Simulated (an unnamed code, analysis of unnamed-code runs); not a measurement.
## The substitutional impurity C_N in AlN (P6_3mc) at charge −1

Wanted: the geometry of C_N at charge −1 in AlN (P6_3mc), and the states that it brings. We take a cell of 96 host atoms with 1 N taken out and 1 C put in.

Main program and level: unnamed code; plane-wave PAW DFT, PBEsol; relaxation and single points of a defect supercell at fixed charge in a uniform background.

## 1. Starting point

The cell holds 96 atoms: 48 Al, 47 N and 1 C. Cell: a = 10.787 Å, b = 10.787 Å, c = 9.967 Å, α = 90.0°, β = 90.0°, γ = 120.0°. It derives from AlN (space group P6_3mc). Nearest the centre at fractional (0.500, 0.667, 0.440): C82 at 0.00 Å, Al30 at 1.89 Å, Al77 at 1.89 Å, Al76 at 1.89 Å, Al73 at 1.90 Å, N33 at 3.07 Å, N80 at 3.07 Å, N45 at 3.07 Å. The cell carries charge −1.

The host's dielectric constants go in as inputs: (4.50, 4.50, 4.73) for the electrons alone, (8.21, 8.21, 9.77) with the ions, from a response run on this crystal (DFPT, PBEsol) at that run's own cell.

The cell's shortest repeat is 10.0 Å.

## 2. Relaxing the atoms, PBEsol

Random displacements of about 0.05 Å break the site symmetry at the start, so that the relaxation can reach a distorted minimum if there is one. Forces are taken at the zone centre alone. The cell holds 1 electron more than the neutral one, with a uniform background that keeps it neutral on the whole.

Contents of qm1.relax_smeared/input.yaml:

```yaml
crystal:
  lattice:
    - [4.67072395, 2.69664373, 0.0]
    - [-4.67072395, 2.69664373, 0.0]
    - [0.0, 0.0, 4.9835286]
  atoms:
    - { symbol: Al, position: [0.0, 0.33333333, 0.4969995] }
    - { symbol: Al, position: [0.33333333, 0.0, 0.4969995] }
    - { symbol: Al, position: [0.66666667, 0.66666667, 0.4969995] }
    - { symbol: Al, position: [0.0, 0.66666667, 0.9969995] }
    - { symbol: Al, position: [0.33333333, 0.33333333, 0.9969995] }
    - { symbol: Al, position: [0.66666667, 0.0, 0.9969995] }
    - { symbol: "N", position: [0.0, 0.66666667, 0.3790005] }
    - { symbol: "N", position: [0.33333333, 0.33333333, 0.3790005] }
    - { symbol: "N", position: [0.66666667, 0.0, 0.3790005] }
    - { symbol: "N", position: [0.0, 0.33333333, 0.8790005] }
    - { symbol: "N", position: [0.33333333, 0.0, 0.8790005] }
    - { symbol: "N", position: [0.66666667, 0.66666667, 0.8790005] }
  supercell: [2, 2, 2]
  defects: [{ substitution: { at: 81, symbol: C } }]
total_charge: -1
basis:
  ecutwfc: 420
  xc_grid: 2
hamiltonian:
  xc: pbesol
kpoints:
  mp_grid: { grid: [1, 1, 1] }
scf:
  occupations: { method: fermi_dirac, width: 0.01 }
  max_iter: 80
output:
  forces: true
  charged_corrections: { epsilon: [4.5, 4.5, 4.73], static_epsilon: [8.21, 8.21, 9.77] }
relax:
  f_tol: 0.01
  max_steps: 80
  random_displacement: { amplitude: 0.05, seed: 8 }
checkpoint:
  write: "../qm1.relax_smeared.run"
  compress: false
  write_wavefunctions: true
  write_every: 100000
```

Run with:

```bash
> dft run input.yaml --threads 4 --pin off --max-ram 7536MiB --backend cpu --events-out ev --progress --plain --runs-dir out
```

Numbers of over 12 decimals in the logs are rounded to 6 here.

The program printed:

```text
[... repeated set-up lines and file paths are left out, and long positions are rounded to six places ...]
Engine: dft, aarch64-unknown-linux-gnu
Pseudopotentials: kind: paw
Pseudopotential: Al, paw, valence charge 3, recommended cutoff 420 eV (normal), Al.paw
Pseudopotential: N, paw, valence charge 5, recommended cutoff 420 eV (normal), N.paw
Pseudopotential: C, paw, valence charge 4, recommended cutoff 420 eV (normal), C.paw
Functional definition: PBEsol
  exchange = pbesol_x
  correlation = pbesol_c
Crystal: 96 atoms, lattice volume = 1004.303 Å³
Basis set: ecut = 420 eV, 19593 PW (Γ), exchange–correlation on 150×150×144 points (8 copies of the dense FFT grid, shifted against one another)
Bands: 288, of which v1, the nominal top of the filled ones, is band 192 counted from 1 (191 counted from 0)
Symmetry: 1 space group operations
k-points: 1
Non-local potential: Al, projectors of the file, l = 0: 2, l = 1: 2, l = 2: 1
Non-local potential: N, projectors of the file, l = 0: 2, l = 1: 2, l = 2: 1
Non-local potential: C, projectors of the file, l = 0: 2, l = 1: 2, l = 2: 1
PAW form: soft (Blöchl's): semilocal exchange-correlation on the pseudo side does not see the compensation charge
PAW frozen core: Al, regenerated for the run's functional, and the local potential with it (the file was generated under x = pbe(κ = 0.804, μ = 0.219515), c = pbe(β = 0.066725))
PAW frozen core: N, regenerated for the run's functional, and the local potential with it (the file was generated under x = pbe(κ = 0.804, μ = 0.219515), c = pbe(β = 0.066725))
PAW frozen core: C, regenerated for the run's functional, and the local potential with it (the file was generated under x = pbe(κ = 0.804, μ = 0.219515), c = pbe(β = 0.066725))
PAW one-centre angular grid: Al, 110 points (default); XC on 64 Gauss nodes
PAW one-centre angular grid: N, 110 points (default); XC on 64 Gauss nodes
PAW one-centre angular grid: C, 110 points (default); XC on 64 Gauss nodes
Initial density: superposition of atomic densities (neutral atoms scaled as one to the charged cell's electrons: chi_scale 0, normalization atom), corrected by the library's trained network
Initial wavefunctions: pseudopotential atomic-orbital guess
Functional: x = pbesol(κ = 0.804, μ = 0.123457), c = pbesol(β = 0.046)
SCF iter   1: F=—  HF=-43338.630706 eV  |F-HF|=—  |Δ(HF+E_count)|=         —  Δρ=1.32e-2  dr2=1.94e0  ethr=1.77e-3  ⟨swp⟩=7.0  Hψ=1325  notcnv=0  defer=38
preconditioner: auto → Resta (q_TF=auto, 2.324 Å⁻¹)  ε∞=4.2  [insulator: Δε(μ)=3.077 eV  Ē_g=12.862 eV  σ=0.010 eV  W_gap=1.00  n_scr=210 (ndim 8)  ℏωp=23.0 eV  f_vac=0.000  D(μ)=0.00/eV (n_scr^D=0)  ε∞_Penn≈4.2]
SCF iter   2: F=—  HF=-43338.062953 eV  |F-HF|=—  |Δ(HF+E_count)|=   5.68e-1  Δρ=2.02e-3  dr2=5.37e-2  ethr=5.05e-4  ⟨swp⟩=2.0  Hψ=463  notcnv=0  defer=87
SCF iter   3: F=—  HF=-43338.053880 eV  |F-HF|=—  |Δ(HF+E_count)|=   9.07e-3  Δρ=1.10e-3  dr2=1.51e-2  ethr=1.40e-5  ⟨swp⟩=2.0  Hψ=355  notcnv=0  defer=87
SCF iter   4: F=—  HF=-43338.050836 eV  |F-HF|=—  |Δ(HF+E_count)|=   3.04e-3  Δρ=2.22e-4  dr2=4.85e-4  ethr=3.93e-6  ⟨swp⟩=2.0  Hψ=355  notcnv=0  defer=87
SCF iter   5: F=—  HF=-43338.049938 eV  |F-HF|=—  |Δ(HF+E_count)|=   8.99e-4  Δρ=9.30e-5  dr2=9.13e-5  ethr=1.26e-7  ⟨swp⟩=2.0  Hψ=433  notcnv=0  defer=87
SCF iter   6: F=—  HF=-43338.049930 eV  |F-HF|=—  |Δ(HF+E_count)|=   8.20e-6  Δρ=2.72e-5  dr2=6.66e-6  ethr=2.38e-8  ⟨swp⟩=2.0  Hψ=384  notcnv=0  defer=87
SCF iter   7: F=-43338.049929 eV  HF=-43338.049929 eV  |F-HF|=1.42e-7  |Δ(HF+E_count)|=   6.28e-7  Δρ=8.21e-6  dr2=5.87e-7  ethr=6.51e-10  ⟨swp⟩=4.0  Hψ=759  notcnv=0
SCF 1 converged in 7 iterations: F = -43338.049929 eV  dr2 = 5.87e-7
  greatest PAW one-centre occupation: 0.788 electrons in one spin orbital (limit 2), on the N atom at site 31 (counted from 0), in its partial waves of l = 0
relax step   1: F+E_penalty+E_count = -43338.04992893 eV  Δ(F+E_penalty+E_count) = +0.000e0 eV  max|allowed force component| = 1.746e0 eV/Å  Δτ_max = 0.0000 Å  (7 SCF iters, dr2 threshold 2.50e-6 eV, accepted)
[... the SCF cycles and remarks between the steps are left out from here to the last step ...]
relax step   2: F+E_penalty+E_count = -43340.05515542 eV  Δ(F+E_penalty+E_count) = -2.005e0 eV  max|allowed force component| = 1.079e0 eV/Å  Δτ_max = 0.0920 Å  (6 SCF iters, dr2 threshold 1.00e-4 eV, accepted)
relax step   3: F+E_penalty+E_count = -43340.91857907 eV  Δ(F+E_penalty+E_count) = -8.634e-1 eV  max|allowed force component| = 6.189e-2 eV/Å  Δτ_max = 0.0463 Å  (5 SCF iters, dr2 threshold 7.27e-5 eV, accepted)
relax step   4: F+E_penalty+E_count = -43340.91959200 eV  Δ(F+E_penalty+E_count) = -1.013e-3 eV  max|allowed force component| = 1.280e-2 eV/Å  Δτ_max = 0.0040 Å  (5 SCF iters, dr2 threshold 2.39e-7 eV, accepted)
SCF iter   1: F=—  HF=-43340.921561 eV  |F-HF|=—  |Δ(HF+E_count)|=         —  Δρ=4.28e-5  dr2=2.36e-5  ethr=3.74e-8  ⟨swp⟩=4.0  Hψ=664  notcnv=0  defer=87
SCF iter   2: F=—  HF=-43340.919617 eV  |F-HF|=—  |Δ(HF+E_count)|=   1.94e-3  Δρ=1.57e-5  dr2=2.56e-6  ethr=6.15e-9  ⟨swp⟩=2.0  Hψ=477  notcnv=0  defer=87
SCF iter   3: F=—  HF=-43340.919617 eV  |F-HF|=—  |Δ(HF+E_count)|=   5.81e-7  Δρ=6.62e-6  dr2=3.98e-7  ethr=6.67e-10  ⟨swp⟩=2.0  Hψ=346  notcnv=0  defer=87
SCF iter   4: F=-43340.919617 eV  HF=-43340.919617 eV  |F-HF|=1.74e-8  |Δ(HF+E_count)|=   7.53e-8  Δρ=1.84e-6  dr2=3.25e-8  ethr=2.60e-11  ⟨swp⟩=4.0  Hψ=759  notcnv=0
SCF 5 converged in 4 iterations: F = -43340.919617 eV  dr2 = 3.25e-8
relax step   5: F+E_penalty+E_count = -43340.91961665 eV  Δ(F+E_penalty+E_count) = -2.465e-5 eV  max|allowed force component| = 1.421e-3 eV/Å  Δτ_max = 0.0007 Å  (4 SCF iters, accepted)
NSCF: frozen V_eff on 1 k-points
the band table was solved once a step of the walk had ended and its energy, with any forces and stress, was formed, with the checks that follow a solve (1449 applications of the Hamiltonian). They found nothing against the state; [...]
SCF converged after 4 iterations
Free energy (F): -43340.919617 eV
Harris-Foulkes:  -43340.919617 eV  (|F-HF|=1.74e-8)
Internal energy: -43340.919617 eV  (E = F + TS)
E sigma→0 (E₀):  -43340.919617 eV
Fermi energy:    9.464262 eV
--- Per-component energies (eV) ---
  E_band       = 700.339096
  E_kinetic    = 7599.651919
  E_local      = -10607.079019  (includes V_loc(G=0)·N_el)
  E_nonlocal   = 2655.275044
  E_hartree    = 3657.986348
  E_xc         = -4832.158399
  E_vxc        = -5155.620764  (∫ρ·V_xc dr)
  E_paw        = -27706.489920  (= ΣΔE_a)
  E_vpaw       = -1107.873067  (= ΣTr[D̂ρ^β])
  E_aug_tail   = 0.004429  (compensation charges beyond the density's cutoff)
  E_ewald      = -14110.370437
  E_core_change = 2.260418  (= ΣΔE_core)
  E_smearing   = -0.000000  (= −TS)
  E_closure    = -0.000000  (closes the sum)
  E_deformation_potential = -17.158979  (in the stress; not in F)
  Σ components = -43340.919617   (vs F -43340.919617, Δ=0.00e0)
--- Forces (eV/Å), atoms counted from 1 ---
  atom   1  Al    -0.00008122     0.00004508     0.00014625
  atom   2  Al    -0.00006980     0.00000740    -0.00002471
  [... 27 atoms left out ...]
  atom  30  Al    -0.00004020    -0.00089669    -0.00035652
  [... 2 atoms left out ...]
  atom  33  N     -0.00009704     0.00038423     0.00050560
  [... 39 atoms left out ...]
  atom  73  Al     0.00000434     0.00004711    -0.00087624
  [... 2 atoms left out ...]
  atom  76  Al    -0.00072133     0.00043118    -0.00029927
  atom  77  Al     0.00067248     0.00033211    -0.00035290
  [... 1 atom left out ...]
  atom  79  N      0.00005517    -0.00016257     0.00027733
  atom  80  N     -0.00015683    -0.00018383     0.00037297
  [... 1 atom left out ...]
  atom  82  C      0.00010504     0.00014904     0.00046028
  [... 8 atoms left out ...]
  atom  91  N      0.00013320    -0.00015036     0.00016719
  atom  92  N     -0.00005935    -0.00013621     0.00037690
  [... 4 atoms left out ...]
  max |Σ_I F_I| component: 1.02e-4 eV/Å
--- Charged-cell corrections in eV (Makov–Payne, q = -1.000 e, ε = [8.210, 8.210, 9.770]) ---
  F (periodic)     = -43340.919617  (uncorrected; the corrections below are reported, never added to it)
  E_corr1          = +0.235747  (monopole, q²α_M/2ε̄L, of the cell on which ε is isotropic)
  F Makov-Payne    = -43340.683869  (F + E_corr1; no measured alignment; for a localised charge, not one spread in a band: unchecked)
  no potential alignment in this run, which stands beside a crystal: run the host's input off dft write-host-input, and read the two finished runs by dft place-levels (neither reads a slab, a wire or a sheet, whose cell leaves a vacuum)
--- Band table (eV) ---
  k-point 0: bands = ["-8.1328", "-7.2509", "-7.2363", "-7.2165", [... 280 left out ...] "17.2358", "17.2655", "17.5690", "17.7684"]
--- Relaxed structure (5 steps of the walk, 5 accepted, 0 SCFs on fresh bases) ---
  F+E_penalty+E_count = -43340.91961665 eV   max|allowed force component| = 1.421e-3 eV/Å
  atoms:
    - { symbol: Al, position: [-0.000686, 0.166518, 0.249218] }
    - { symbol: Al, position: [0.166485, 0.000355, 0.249068] }
    [... 27 atoms left out ...]
    - { symbol: Al, position: [0.332499, 0.499702, 0.499106] }
    [... 2 atoms left out ...]
    - { symbol: N, position: [0.332014, 0.499217, 0.185455] }
    [... 39 atoms left out ...]
    - { symbol: Al, position: [0.499817, 0.667021, 0.250310] }
    [... 2 atoms left out ...]
    - { symbol: Al, position: [0.499819, 0.834342, 0.499105] }
    - { symbol: Al, position: [0.667141, 0.667025, 0.499104] }
    [... 1 atom left out ...]
    - { symbol: N, position: [0.499818, 0.834825, 0.185457] }
    - { symbol: N, position: [0.667622, 0.667024, 0.185457] }
    [... 1 atom left out ...]
    - { symbol: C, position: [0.499818, 0.667022, 0.442483] }
    [... 8 atoms left out ...]
    - { symbol: N, position: [0.499819, 0.837177, 0.692338] }
    - { symbol: N, position: [0.669974, 0.667025, 0.692336] }
    [... 4 atoms left out ...]
```

Wall time 28 s (4 threads of Arm Neoverse V2, shared host); peak memory 1.2 GiB; 1.7 min of CPU time.

Relaxation path:

| step | energy less that of the first step (eV) | largest force component (eV/Å) |
| --- | --- | --- |
| 1 | 0.0000 | 1.7460 |
| 2 | -2.0052 | 1.0787 |
| 3 | -2.8686 | 0.0619 |
| 4 | -2.8697 | 0.0128 |
| 5 | -2.8697 | 0.0014 |

The atoms that moved most (Å, from the sites as typed, ahead of the random displacement, the mean shift of all atoms taken out):

| atom | dx | dy | dz | length |
| --- | --- | --- | --- | --- |
| Al85 | 0.000 | 0.000 | -0.079 | 0.079 |
| N45 | 0.000 | -0.038 | 0.027 | 0.047 |
| N91 | -0.033 | 0.019 | 0.027 | 0.047 |
| N92 | 0.033 | 0.019 | 0.027 | 0.047 |
| N94 | 0.000 | 0.000 | -0.045 | 0.045 |
| N33 | 0.000 | -0.012 | -0.041 | 0.043 |
| N80 | 0.011 | 0.006 | -0.041 | 0.043 |
| N79 | -0.011 | 0.006 | -0.041 | 0.043 |

The largest force component ends at 0.0014 eV/Å, within the tolerance of 0.01 eV/Å. The energy fell by 2.87 eV, counted from the randomly displaced start.

Neighbours of C82 at the end:

| atom | distance (Å) |
| --- | --- |
| Al30 | 1.891 |
| Al76 | 1.891 |
| Al77 | 1.891 |
| Al73 | 1.915 |
| Al85 | 2.972 |
| N92 | 3.094 |
| N91 | 3.094 |
| N45 | 3.094 |
| N79 | 3.137 |
| N80 | 3.137 |
| N33 | 3.137 |
| N35 | 3.148 |
| N83 | 3.148 |
| N59 | 3.148 |
| N12 | 3.148 |
| N36 | 3.148 |

(Part 1 of 2 ends here.)

[Logs are printed without paths, hosts, clocks, repeated set-up lines and the standing remarks that a program may print on its own settings, such as how far it seeks lower states.]

[Hosts, paths, dates, database ids (printed as entryN), source tags and the programs' standing remarks are cut or masked in the printed files.]

[A defect's name tells the site on which it was built; relaxed atoms can leave that site.]

[For some hosts the program warned that the k-mesh of the response run may be too coarse for force constants and the static dielectric constant; such warnings are not shown here.]
